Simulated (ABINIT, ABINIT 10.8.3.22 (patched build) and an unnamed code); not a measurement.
## Excitons of AlP (F-43m) on ever denser meshes

Wanted: excitons and ε₂ of AlP (F-43m), with cost.

Method: PBE and many-body steps on it, plane waves, in ABINIT 10.8.3.22 (patched build) and the unnamed code.

The database entry behind the starting cell differs from later determinations by our own check (0.1 to 0.3 % short, probably kX units), so it need not match the best structure at ambient conditions.

**1. Set-up**

It takes space group F-43m (No. 216, cubic). The conventional cell has a = 5.451 Å, b = 5.451 Å, c = 5.451 Å, α = 90.00°, β = 90.00°, γ = 90.00°. Nearest to Al lie 4 P at 2.36 Å. Nearest to P lie 4 Al at 2.36 Å. Farther neighbours are not listed.

Coordinates:

```cif
data_structure
_symmetry_space_group_name_H-M 'P 1'
_symmetry_Int_Tables_number 1
_cell_length_a 3.8544
_cell_length_b 3.8544
_cell_length_c 3.8544
_cell_angle_alpha 60.000
_cell_angle_beta 60.000
_cell_angle_gamma 60.000
_cell_volume 40.49
loop_
_atom_site_label
_atom_site_type_symbol
_atom_site_fract_x
_atom_site_fract_y
_atom_site_fract_z
_atom_site_occupancy
Al1 Al 0.00000 0.00000 0.00000 1
P2 P 0.25000 0.25000 0.25000 1
```

The cell and positions come from the Crystallography Open Database and are kept as given unless a step says otherwise.

**2. Empty states on the mesh, 4×4×4 mesh, 90 bands**

This step: ABINIT 10.8.3.22 (patched build); DFT, PBE, plane waves, norm-conserving pseudopotentials.

The sums over transitions need many empty states on a uniform mesh; this step solves for them.

The input, run.abi:

```
acell 3*1.0 Angstrom
rprim 
  -0.000000000000 2.725500000000 2.725500000000
  2.725500000000 -0.000000000000 2.725500000000
  2.725500000000 2.725500000000 -0.000000000000
ntypat 2
znucl 13 15
natom 2
typat 1 2
xred 
  0.000000000000 0.000000000000 0.000000000000
  0.250000000000 0.250000000000 0.250000000000
pp_dirpath "pseudos"
pseudos "Al.upf, P.upf"
ecut 18
ngkpt 4 4 4
nshiftk 1
shiftk 0 0 0
kptopt 1
chksymbreak 0
iscf -2
irdden 1
istwfk *1
nband 90
nbdbuf 8
tolwfr 1e-09
nstep 60
prtvol 0
indata_prefix "in"
outdata_prefix "out"
tmpdata_prefix "tmp"
```

Started as:

```sh
$ abinit run.abi > log
```

Numbers of over 12 decimals in the logs are rounded to 6 here.

The log of the run:

```text
.Version 10.8.3.22 of ABINIT. v10.8.2 released Aug 2026.

 Symmetries : space group F-4 3 m (#216); Bravais cF (face-center cubic)
[... echo of the input left out ...]
== DATASET  1 ==================================================================
-   mpi_nproc: 1, omp_nthreads: -1 (-1 if OMP is not activated)

--- !DatasetInfo
iteration_state: {dtset: 1, }
dimensions: {natom: 2, nkpt: 8, mband: 90, nsppol: 1, nspinor: 1, nspden: 1, mpw: 1008, }
cutoff_energies: {ecut:  18.0, pawecutdg:  -1.0, }
[...]
2.84203    3.03930    3.03930    3.03930    3.19319    3.19319    3.23675    3.23675
   3.23675    3.24416    3.24416    3.24416    3.33202    3.33202    3.35240    3.35381
   3.35382    3.35386
 prteigrs : prtvol=0 or 1, do not print more k-points.

== END DATASET(S) ==============================================================
================================================================================

 -outvars: echo values of variables after computation  --------
            nband          90
             nkpt           8
          spgroup         216
 [... the other variables as echoed above ...]

 Calculation completed.
```

The job ended after 12 s (1 MPI rank of Arm Neoverse V2, shared host; peak memory 0.07 GiB).

This step gave:

```
gap                                                           : 1.564 eV
k of the valence top                                          : 0, 0, 0
k of the conduction bottom                                    : 0.5, 0.5, 0
least direct gap                                              : 3.325 eV
k points computed                                             : 8
lowest point of the top converged band, above the valence top : 78.5655 eV
```

On this mesh the gap is 1.564 eV.

The density comes from a self-consistent run that is not shown.

**3. Screening, 4×4×4 mesh, 82 bands, screening to 119.7 eV**

The RPA dielectric matrix is built and inverted for each q.

This step: RPA screening on PBE, plane waves, norm-conserving pseudopotentials.

Changes to run.abi since step 2:

```diff
@@ -20,10 +20,11 @@
 chksymbreak 0
-iscf -2
-irdden 1
 istwfk *1
-nband 90
-nbdbuf 8
-tolwfr 1e-09
-nstep 60
-prtvol 0
+occopt 1
+irdwfk 1
+optdriver 3
+nband 82
+ecuteps 4.4
+inclvkb 2
+awtr 1
+symchi 1
 indata_prefix "in"
```

Started as:

```sh
$ abinit run.abi > log
```

The log of the run:

```text
.Version 10.8.3.22 of ABINIT. v10.8.2 released Aug 2026.

 Symmetries : space group F-4 3 m (#216); Bravais cF (face-center cubic)
[... echo of the input left out ...]
== DATASET  1 ==================================================================
-   mpi_nproc: 1, omp_nthreads: -1 (-1 if OMP is not activated)

--- !DatasetInfo
iteration_state: {dtset: 1, }
dimensions: {natom: 2, nkpt: 8, mband: 82, nsppol: 1, nspinor: 1, nspden: 1, mpw: 1008, }
cutoff_energies: {ecut:  18.0, pawecutdg:  -1.0, }
[...]
--------------------------------------------------------------------------------
[... chi0 elements left out ...]
 For q-point:  0.000010 0.000020 0.000030
  dielectric constant =  10.6875
  dielectric constant without local fields =  12.1742

  Average fulfillment of the sum rule on Im[epsilon] for q-point    1 :     85.90  [%]
[... wings left out ...]
  q-point number  2        q = ( 0.250000, 0.000000, 0.000000) [r.l.u.]
--------------------------------------------------------------------------------
[... chi0 elements left out ...]
  Average fulfillment of the sum rule on Im[epsilon] for q-point    2 :     90.24  [%]

 [... 6 further q-points ...]
```

Run time: 9.8 s. Hardware: 1 MPI rank; peak memory 0.21 GiB.

Numbers from this step:

* ε∞ with local fields, on this mesh, along the program's q direction: 10.69
* the same without local fields: 12.17
* plasma frequency: 16.51 eV
* plane waves in the screening matrix: 113

Local fields lower ε∞ by 12 %. On a Γ-centred mesh this coarse the value itself is usually too large, while a short band sum pulls it down.

**4. Self-energy, 4×4×4 mesh, 82 bands, screening to 119.7 eV**

The self-energy is evaluated for the states that the input lists, and the levels follow from it, in one-shot runs by the linearised quasiparticle equation.

This step: G0W0 on PBE, plane waves, norm-conserving pseudopotentials.

Changes to run.abi since step 3:

```diff
@@ -23,8 +23,17 @@
 irdwfk 1
-optdriver 3
+optdriver 4
 nband 82
+gwcalctyp 0
+ecutsigx 18
+symsigma 1
+nkptgw 2
+kptgw 
+  0.0000000000 0.0000000000 0.0000000000
+  0.5000000000 0.5000000000 0.0000000000
+bdgw 
+  2 8
+  3 6
 ecuteps 4.4
-inclvkb 2
-awtr 1
-symchi 1
+irdscr 1
+ppmodel 1
 indata_prefix "in"
```

Started as:

```sh
$ abinit run.abi > log
```

The log of the run:

```text
.Version 10.8.3.22 of ABINIT. v10.8.2 released Aug 2026.

 Symmetries : space group F-4 3 m (#216); Bravais cF (face-center cubic)
[... echo of the input left out ...]
== DATASET  1 ==================================================================
-   mpi_nproc: 1, omp_nthreads: -1 (-1 if OMP is not activated)

--- !DatasetInfo
iteration_state: {dtset: 1, }
dimensions: {natom: 2, nkpt: 8, mband: 82, nsppol: 1, nspinor: 1, nspden: 1, mpw: 1008, }
cutoff_energies: {ecut:  18.0, pawecutdg:  -1.0, }
[...]
Band     E0 <VxcDFT>   SigX SigC(E0)      Z dSigC/dE  Sig(E)    E-E0       E
[...]
5   5.439  -8.285  -4.492  -3.664   0.795  -0.257  -8.182   0.103   5.542
        6   6.343  -9.002  -4.950  -3.745   0.791  -0.264  -8.759   0.243   6.586

== END DATASET(S) ==============================================================
================================================================================

 -outvars: echo values of variables after computation  --------
           etotal      0.0000000000E+00
            nband          82
             nkpt           8
          spgroup         216
 [... the other variables as echoed above ...]

 Calculation completed.
```

Wall time 6.3 s (1 MPI rank); peak memory 0.21 GiB.

Numbers from this step:

- G0W0 gap on the points computed: 2.274 eV
- starting gap on the mesh: 1.564 eV
- k of the valence top: 0, 0, 0
- k of the conduction bottom: 0.5, 0.5, 0
- least direct G0W0 gap on the computed points: 4.212 eV

The gap on the mesh goes from 1.56 eV to 2.27 eV, a correction of +0.71 eV.

The gap opens by 0.710 eV; the next steps shift the empty bands rigidly by 0.710 eV. The least direct G0W0 gap is 4.212 eV, so this shift leaves the direct transitions −0.18 eV off.

**5. Excitons**

Light makes an electron and a hole together. The Bethe-Salpeter equation adds their screened attraction and their exchange, in a window of bands around the gap.

This step: Bethe-Salpeter equation on PBE with a scissors shift, plane waves, norm-conserving pseudopotentials.

Changes to run.abi since step 4:

```diff
@@ -23,17 +23,17 @@
 irdwfk 1
-optdriver 4
-nband 82
-gwcalctyp 0
-ecutsigx 18
-symsigma 1
-nkptgw 2
-kptgw 
-  0.0000000000 0.0000000000 0.0000000000
-  0.5000000000 0.5000000000 0.0000000000
-bdgw 
-  2 8
-  3 6
-ecuteps 4.4
+optdriver 99
+bs_calctype 1
+mbpt_sciss 0.710 eV
+bs_loband 2
+nband 8
+bs_exchange_term 1
+bs_coulomb_term 11
+bs_coupling 0
+bs_algorithm 1
+bs_freq_mesh 0 10 0.1 eV
+zcut 0.15 eV
+ecuteps 4
+ecutwfn 12
+inclvkb 2
 irdscr 1
-ppmodel 1
 indata_prefix "in"
```

Started as:

```sh
$ abinit run.abi > log
```

The log of the run:

```text
.Version 10.8.3.22 of ABINIT. v10.8.2 released Aug 2026.

 Symmetries : space group F-4 3 m (#216); Bravais cF (face-center cubic)
[... echo of the input left out ...]
== DATASET  1 ==================================================================
-   mpi_nproc: 1, omp_nthreads: -1 (-1 if OMP is not activated)

--- !DatasetInfo
iteration_state: {dtset: 1, }
dimensions: {natom: 2, nkpt: 8, mband: 8, nsppol: 1, nspinor: 1, nspden: 1, mpw: 560, }
cutoff_energies: {ecut:  12.0, pawecutdg:  -1.0, }
electrons: {nelect:   8.00000000E+00, charge:   0.00000000E+00, occopt:   1.00000000E+00, tsmear:   1.00000000E-02, }

 Exciton: Calculation of dielectric properties by solving the Bethe-Salpeter equation
 in frequency domain and reciprocal space on a transitions basis set.
 Based on a program developed by L. Reining, V. Olevano, F. Sottile,
 S. Albrecht, and G. Onida. Incorporated in ABINIT by M. Giantomassi.

.Using double precision arithmetic ; gwpc =  8

[... cell and pseudopotentials left out ...]
--------------------------------------------------------------------------------

 ==== K-mesh for the wavefunctions ====
 Number of points in the irreducible wedge :     8
[... list of points left out ...]
 Together with 24 symmetry operations and time-reversal symmetry
 yields    64 points in the full Brillouin Zone.

 ==== Q-mesh for the screening function ====
 Number of points in the irreducible wedge :     8
[... list of points left out ...]
 Together with 24 symmetry operations and time-reversal symmetry
 yields    64 points in the full Brillouin Zone.

 vcoul_init : cutoff-mode = AUXILIARY_FUNCTION
 q-points for optical limit:   1
     1)      0.000010    0.000020    0.000030
 setmesh: FFT mesh size selected  =    18x   18x   18
          total number of points  =         5832

 ==== Fundamental parameters for the solution of the Bethe-Salpeter equation: ====
 Algorithm: Direct diagonalization.
 Dimension of the v, W matrices,  npweps  = 113
 Cutoff for the wavefunctions,    npwwfn  = 537
 Number of k-points in the IBZ,   nkibz   = 8
 Highest empty band included,     nband   = 8
 === Spin UP ===
 Number of resonant transitions          768
 Lowest occupied state                   2
 Highest occupied state                  4
 Lowest unoccupied state                 5
 Highest unoccupied state                8
 Minimum frequency [eV]           Emin    =   0.00
 Maximum frequency [eV]           Emax    =  10.00
 Frequency step [eV]              dE      =   0.10
 Lorentzian broadening [eV]       eta     =   0.15
 RPA L0 with KS energies and KS wavefunctions
 Scissors operator energy [eV] =          0.71
 Local fields effects (v term) included
 Excitonic effects (W term) included
 Full W_GG' included
 W is read from an external SCR file
 Resonant-only calculation (Hermitian case)

 Calculating epsilon_Macro(q-->0,w), along the following directions:
 q = (  0.946530  0.000000  0.000000) [r.l.u.]
 q = (  0.000000  0.946530  0.000000) [r.l.u.]
 q = (  0.000000  0.000000  0.946530) [r.l.u.]
 q = (  0.000000  0.819719  0.819719) [r.l.u.]
 q = (  0.819719  0.000000  0.819719) [r.l.u.]
 q = (  0.819719  0.819719  0.000000) [r.l.u.]
 Number of electrons calculated from density =    7.9998; Expected =    8.0000
 average of density, n =  0.029276
 r_s =    2.0128
 omega_plasma =   16.5049 [eV]

. Writing resonant excitonic Hamiltonian on file out_BSR; file size=   0.00 [Gb].
 Direct diagonalization of the resonant excitonic Hamiltonian, Matrix size= 768
. Using LAPACK sequential version.
 Excitonic eigenvalues in eV up to n=   32
   3.74077   3.74632   3.74831   3.97753   3.98546   3.98773   3.99894   4.00695
   4.00787   4.03799   4.03946   4.10565   4.11426   4.11667   4.12849   4.13065
   4.13362   4.19076   4.19547   4.22145   4.22309   4.22439   4.22632   4.23554
   4.23606   4.24371   4.24493   4.24623   4.25353   4.25431   4.25578   4.25639

 First excitonic eigenvalue=    3.74 [eV]
 Last  excitonic eigenvalue=   16.89 [eV]

 GW  direct gap       4.04  0.00 [eV]
 EXC direct gap       3.74  0.00 [eV]
 EXC binding energy   0.29  0.00 [eV]

 Excitonic eigenvalues up to the GW energy gap [eV]
  1 (  3.74  0.00)
  2 (  3.75  0.00)
  3 (  3.75  0.00)
  4 (  3.98  0.00)
  5 (  3.99  0.00)
  6 (  3.99  0.00)
  7 (  4.00  0.00)
  8 (  4.01  0.00)
  9 (  4.01  0.00)

 Macroscopic dielectric function:
 omega [eV] <KS_RPA_nlf>  <GW_RPA_nlf>  <BSE>
   0.0000  11.9176   0.0000  10.3933   0.0000  11.4171   0.0000
   0.1000  11.9236   0.0180  10.3970   0.0111  11.4224   0.0160
   0.2000  11.9415   0.0360  10.4081   0.0224  11.4383   0.0321
   0.3000  11.9714   0.0544  10.4267   0.0337  11.4650   0.0484
   0.4000  12.0137   0.0732  10.4529   0.0452  11.5026   0.0651
   0.5000  12.0685   0.0925  10.4868   0.0569  11.5515   0.0822
   0.6000  12.1364   0.1125  10.5286   0.0690  11.6118   0.0999
   0.7000  12.2178   0.1334  10.5784   0.0814  11.6841   0.1184
   0.8000  12.3134   0.1554  10.6367   0.0942  11.7689   0.1377
   0.9000  12.4239   0.1786  10.7037   0.1076  11.8669   0.1581

 Writing KS-RPA macroscopic dielectric function without local fields to file: out_RPA_NLF_MDF
 Writing GW-RPA macroscopic dielectric function without local fields to file: out_GW_NLF_MDF
 Writing EXC Macroscopic dielectric function to file: out_EXC_MDF

== END DATASET(S) ==============================================================
================================================================================

 -outvars: echo values of variables after computation  --------
           etotal      0.0000000000E+00
            nband           8
             nkpt           8
          spgroup         216
 [... the other variables as echoed above ...]

 Calculation completed.
```

Wall time 17 s (1 MPI rank); peak memory 0.08 GiB.

This step gave:

```yaml
direct_gap_of_the_transition_levels: 4.035 eV
transitions_in_the_window: 768
first_strong_exciton_over_a_fiftieth_of_the_strongest_listed: 3.741 eV
lowest_state: 3.741 eV
binding_of_the_lowest_state_below_the_direct_gap: 0.2946 eV
coulomb_term_of_one_mesh_cell: 0.2786 eV
```

The binding is 1.1 times the screened Coulomb term of one mesh cell (0.28 eV), so it is not shown settled.

The lowest state lies at 3.741 eV, 0.295 eV under the direct gap.

Lines within 3 meV are set at the lowest of them, and the highest group, which the list may cut short, is left out. Lines of the exciton spectrum (strongest = 100):

| position (eV) | lines merged | oscillator strength, relative |
| --- | --- | --- |
| 3.741 | 1 | 53 |
| 3.746 | 2 | 91 |
| 3.978 | 1 | 65 |
| 3.986 | 2 | 100 |
| 3.999 | 1 | 0.1 |
| 4.007 | 2 | 3.6 |
| 4.038 | 2 | 16 |
| 4.106 | 1 | 0.5 |
| 4.114 | 2 | 5.0 |

The ε₂ has structure finer than the step of the table below, so its rows give means over 0.25 eV, whole bins alone (the curve runs from 0 to 10 eV). Peaks (eV: height): BSE 4.000: 47.7, 4.800: 33.7, 6.100: 15.3; no electron-hole interaction 4.500: 36.5, 5.100: 48.5, 6.300: 23.0; Kohn-Sham, no shift 3.700: 35.9, 4.300: 47.7, 5.600: 22.8.

Mean over the three Cartesian directions of q; broadening 0.15 eV; transition window only. Limits: finite bands, cutoff and mesh; coarse k mesh; exciton not shown settled in the k mesh. ε₂ against photon energy; means over each step:

| photon energy (eV) | BSE | no electron-hole interaction | Kohn-Sham, no shift |
| --- | --- | --- | --- |
| 0.25 | 0.0405 | 0.0281 | 0.0453 |
| 0.50 | 0.0828 | 0.0571 | 0.0928 |
| 0.75 | 0.129 | 0.0880 | 0.145 |
| 1.00 | 0.181 | 0.122 | 0.204 |
| 1.25 | 0.243 | 0.161 | 0.275 |
| 1.50 | 0.319 | 0.206 | 0.364 |
| 1.75 | 0.417 | 0.260 | 0.481 |
| 2.00 | 0.549 | 0.329 | 0.643 |
| 2.25 | 0.735 | 0.417 | 0.883 |
| 2.50 | 1.02 | 0.535 | 1.27 |
| 2.75 | 1.50 | 0.703 | 2.00 |
| 3.00 | 2.41 | 0.958 | 3.86 |
| 3.25 | 4.62 | 1.38 | 9.69 |
| 3.50 | 13.1 | 2.21 | 22.0 |
| 3.75 | 34.3 | 4.42 | 33.6 |
| 4.00 | 43.1 | 11.2 | 26.2 |
| 4.25 | 27.9 | 24.9 | 40.6 |
| 4.50 | 21.9 | 32.9 | 41.0 |
| 4.75 | 30.5 | 26.7 | 22.3 |
| 5.00 | 23.9 | 42.9 | 8.97 |
| 5.25 | 12.0 | 39.1 | 10.5 |
| 5.50 | 5.68 | 18.9 | 19.2 |
| 5.75 | 7.63 | 8.39 | 12.6 |
| 6.00 | 13.1 | 11.8 | 4.11 |
| 6.25 | 8.55 | 19.8 | 2.28 |
| 6.50 | 2.92 | 10.5 | 2.29 |
| 6.75 | 1.75 | 3.58 | 3.01 |
| 7.00 | 1.91 | 2.20 | 3.74 |
| 7.25 | 2.55 | 2.37 | 2.28 |
| 7.50 | 3.34 | 3.22 | 2.08 |
| 7.75 | 2.08 | 3.60 | 2.28 |
| 8.00 | 1.70 | 2.14 | 2.77 |
| 8.25 | 1.92 | 2.11 | 1.99 |
| 8.50 | 2.57 | 2.36 | 2.19 |
| 8.75 | 1.91 | 2.70 | 2.65 |
| 9.00 | 1.85 | 1.96 | 2.53 |
| 9.25 | 2.60 | 2.30 | 2.47 |
| 9.50 | 2.95 | 2.63 | 2.91 |
| 9.75 | 3.34 | 2.53 | 2.48 |

**6. Triplet (no exchange term)**

Changes to run.abi since step 5:

```diff
@@ -27,4 +27,4 @@
 bs_loband 2
-nband 8
-bs_exchange_term 1
+nband 6
+bs_exchange_term 0
 bs_coulomb_term 11
@@ -32,3 +32,3 @@
 bs_algorithm 1
-bs_freq_mesh 0 10 0.1 eV
+bs_freq_mesh 0 8 0.05 eV
 zcut 0.15 eV
```

Started as:

```sh
$ abinit run.abi > log
```

The log of the run:

```text
.Version 10.8.3.22 of ABINIT. v10.8.2 released Aug 2026.

 Symmetries : space group F-4 3 m (#216); Bravais cF (face-center cubic)
[... echo of the input left out ...]
== DATASET  1 ==================================================================
-   mpi_nproc: 1, omp_nthreads: -1 (-1 if OMP is not activated)

--- !DatasetInfo
iteration_state: {dtset: 1, }
dimensions: {natom: 2, nkpt: 8, mband: 6, nsppol: 1, nspinor: 1, nspden: 1, mpw: 560, }
cutoff_energies: {ecut:  12.0, pawecutdg:  -1.0, }
electrons: {nelect:   8.00000000E+00, charge:   0.00000000E+00, occopt:   1.00000000E+00, tsmear:   1.00000000E-02, }

 Exciton: Calculation of dielectric properties by solving the Bethe-Salpeter equation
 in frequency domain and reciprocal space on a transitions basis set.
 Based on a program developed by L. Reining, V. Olevano, F. Sottile,
 S. Albrecht, and G. Onida. Incorporated in ABINIT by M. Giantomassi.

.Using double precision arithmetic ; gwpc =  8

[... cell and pseudopotentials left out ...]
--------------------------------------------------------------------------------

 ==== K-mesh for the wavefunctions ====
 Number of points in the irreducible wedge :     8
[... list of points left out ...]
 Together with 24 symmetry operations and time-reversal symmetry
 yields    64 points in the full Brillouin Zone.

 ==== Q-mesh for the screening function ====
 Number of points in the irreducible wedge :     8
[... list of points left out ...]
 Together with 24 symmetry operations and time-reversal symmetry
 yields    64 points in the full Brillouin Zone.

 vcoul_init : cutoff-mode = AUXILIARY_FUNCTION
 q-points for optical limit:   1
     1)      0.000010    0.000020    0.000030
 setmesh: FFT mesh size selected  =    18x   18x   18
[...]
average of density, n =  0.029276
 r_s =    2.0128
 omega_plasma =   16.5049 [eV]

. Writing resonant excitonic Hamiltonian on file out_BSR; file size=   0.00 [Gb].
 Direct diagonalization of the resonant excitonic Hamiltonian, Matrix size= 384
. Using LAPACK sequential version.
 Excitonic eigenvalues in eV up to n=   32
   3.69771   3.70618   3.70823   3.94253   3.95042   3.95698   3.96984   3.98653
   3.98966   4.02512   4.02660   4.09241   4.09717   4.10087   4.10569   4.11653
   4.11922   4.17358   4.17884   4.21027   4.21434   4.21488   4.21958   4.23002
   4.23143   4.24264   4.24383   4.24517   4.25348   4.25438   4.25500   4.25654

 First excitonic eigenvalue=    3.70 [eV]
 Last  excitonic eigenvalue=   11.34 [eV]

 GW  direct gap       4.04  0.00 [eV]
 EXC direct gap       3.70  0.00 [eV]
 EXC binding energy   0.34  0.00 [eV]

 Excitonic eigenvalues up to the GW energy gap [eV]
  1 (  3.70  0.00)
  2 (  3.71  0.00)
  3 (  3.71  0.00)
[...]
10 (  4.03  0.00)
 11 (  4.03  0.00)

 Macroscopic dielectric function:
 omega [eV] <KS_RPA_nlf>  <GW_RPA_nlf>  <BSE>
   0.0000  10.8830   0.0000   9.4657   0.0000  10.9476   0.0000
   0.0500  10.8844   0.0085   9.4666   0.0053  10.9490   0.0085
   0.1000  10.8887   0.0171   9.4692   0.0105  10.9532   0.0171
[...]
0.4000  10.9744   0.0696   9.5220   0.0427  11.0390   0.0696
   0.4500  10.9990   0.0787   9.5371   0.0482  11.0635   0.0787

 Writing KS-RPA macroscopic dielectric function without local fields to file: out_RPA_NLF_MDF
 Writing GW-RPA macroscopic dielectric function without local fields to file: out_GW_NLF_MDF
 Writing EXC Macroscopic dielectric function to file: out_EXC_MDF

== END DATASET(S) ==============================================================
================================================================================

 -outvars: echo values of variables after computation  --------
           etotal      0.0000000000E+00
            nband           6
             nkpt           8
          spgroup         216
 [... the other variables as echoed above ...]

 Calculation completed.
```

It took 5.3 s on 1 MPI rank; peak memory 0.07 GiB.

The lowest triplet lies at 3.698 eV; without spin-orbit coupling triplets are dark, so no spectrum is read.

(Part 1 of 3 ends here.)

[Paths, hosts, dates, memory and timing lines, banners, echoed tables and standing remarks are left out of the program output.]

[Logs are printed without paths, hosts, clocks, repeated set-up lines and the standing remarks that a program may print on its own settings, such as how far it seeks lower states.]

[Runs of the session that timed out or met a known fault of the program may be left out.]

[Hosts, paths, dates, database ids (printed as entryN), source tags and the programs' standing remarks are cut or masked in the printed files.]

[G0W0 gaps are taken among the corrected bands and points alone; a level outside them can change the order at an edge.]

[Where the unnamed code stands beside ABINIT at settings called matched, ABINIT's density can come from a denser mesh and the files from another edition; pairs whose starting gaps differed by over 0.03 eV were left out, so agreement reads better than it is.]
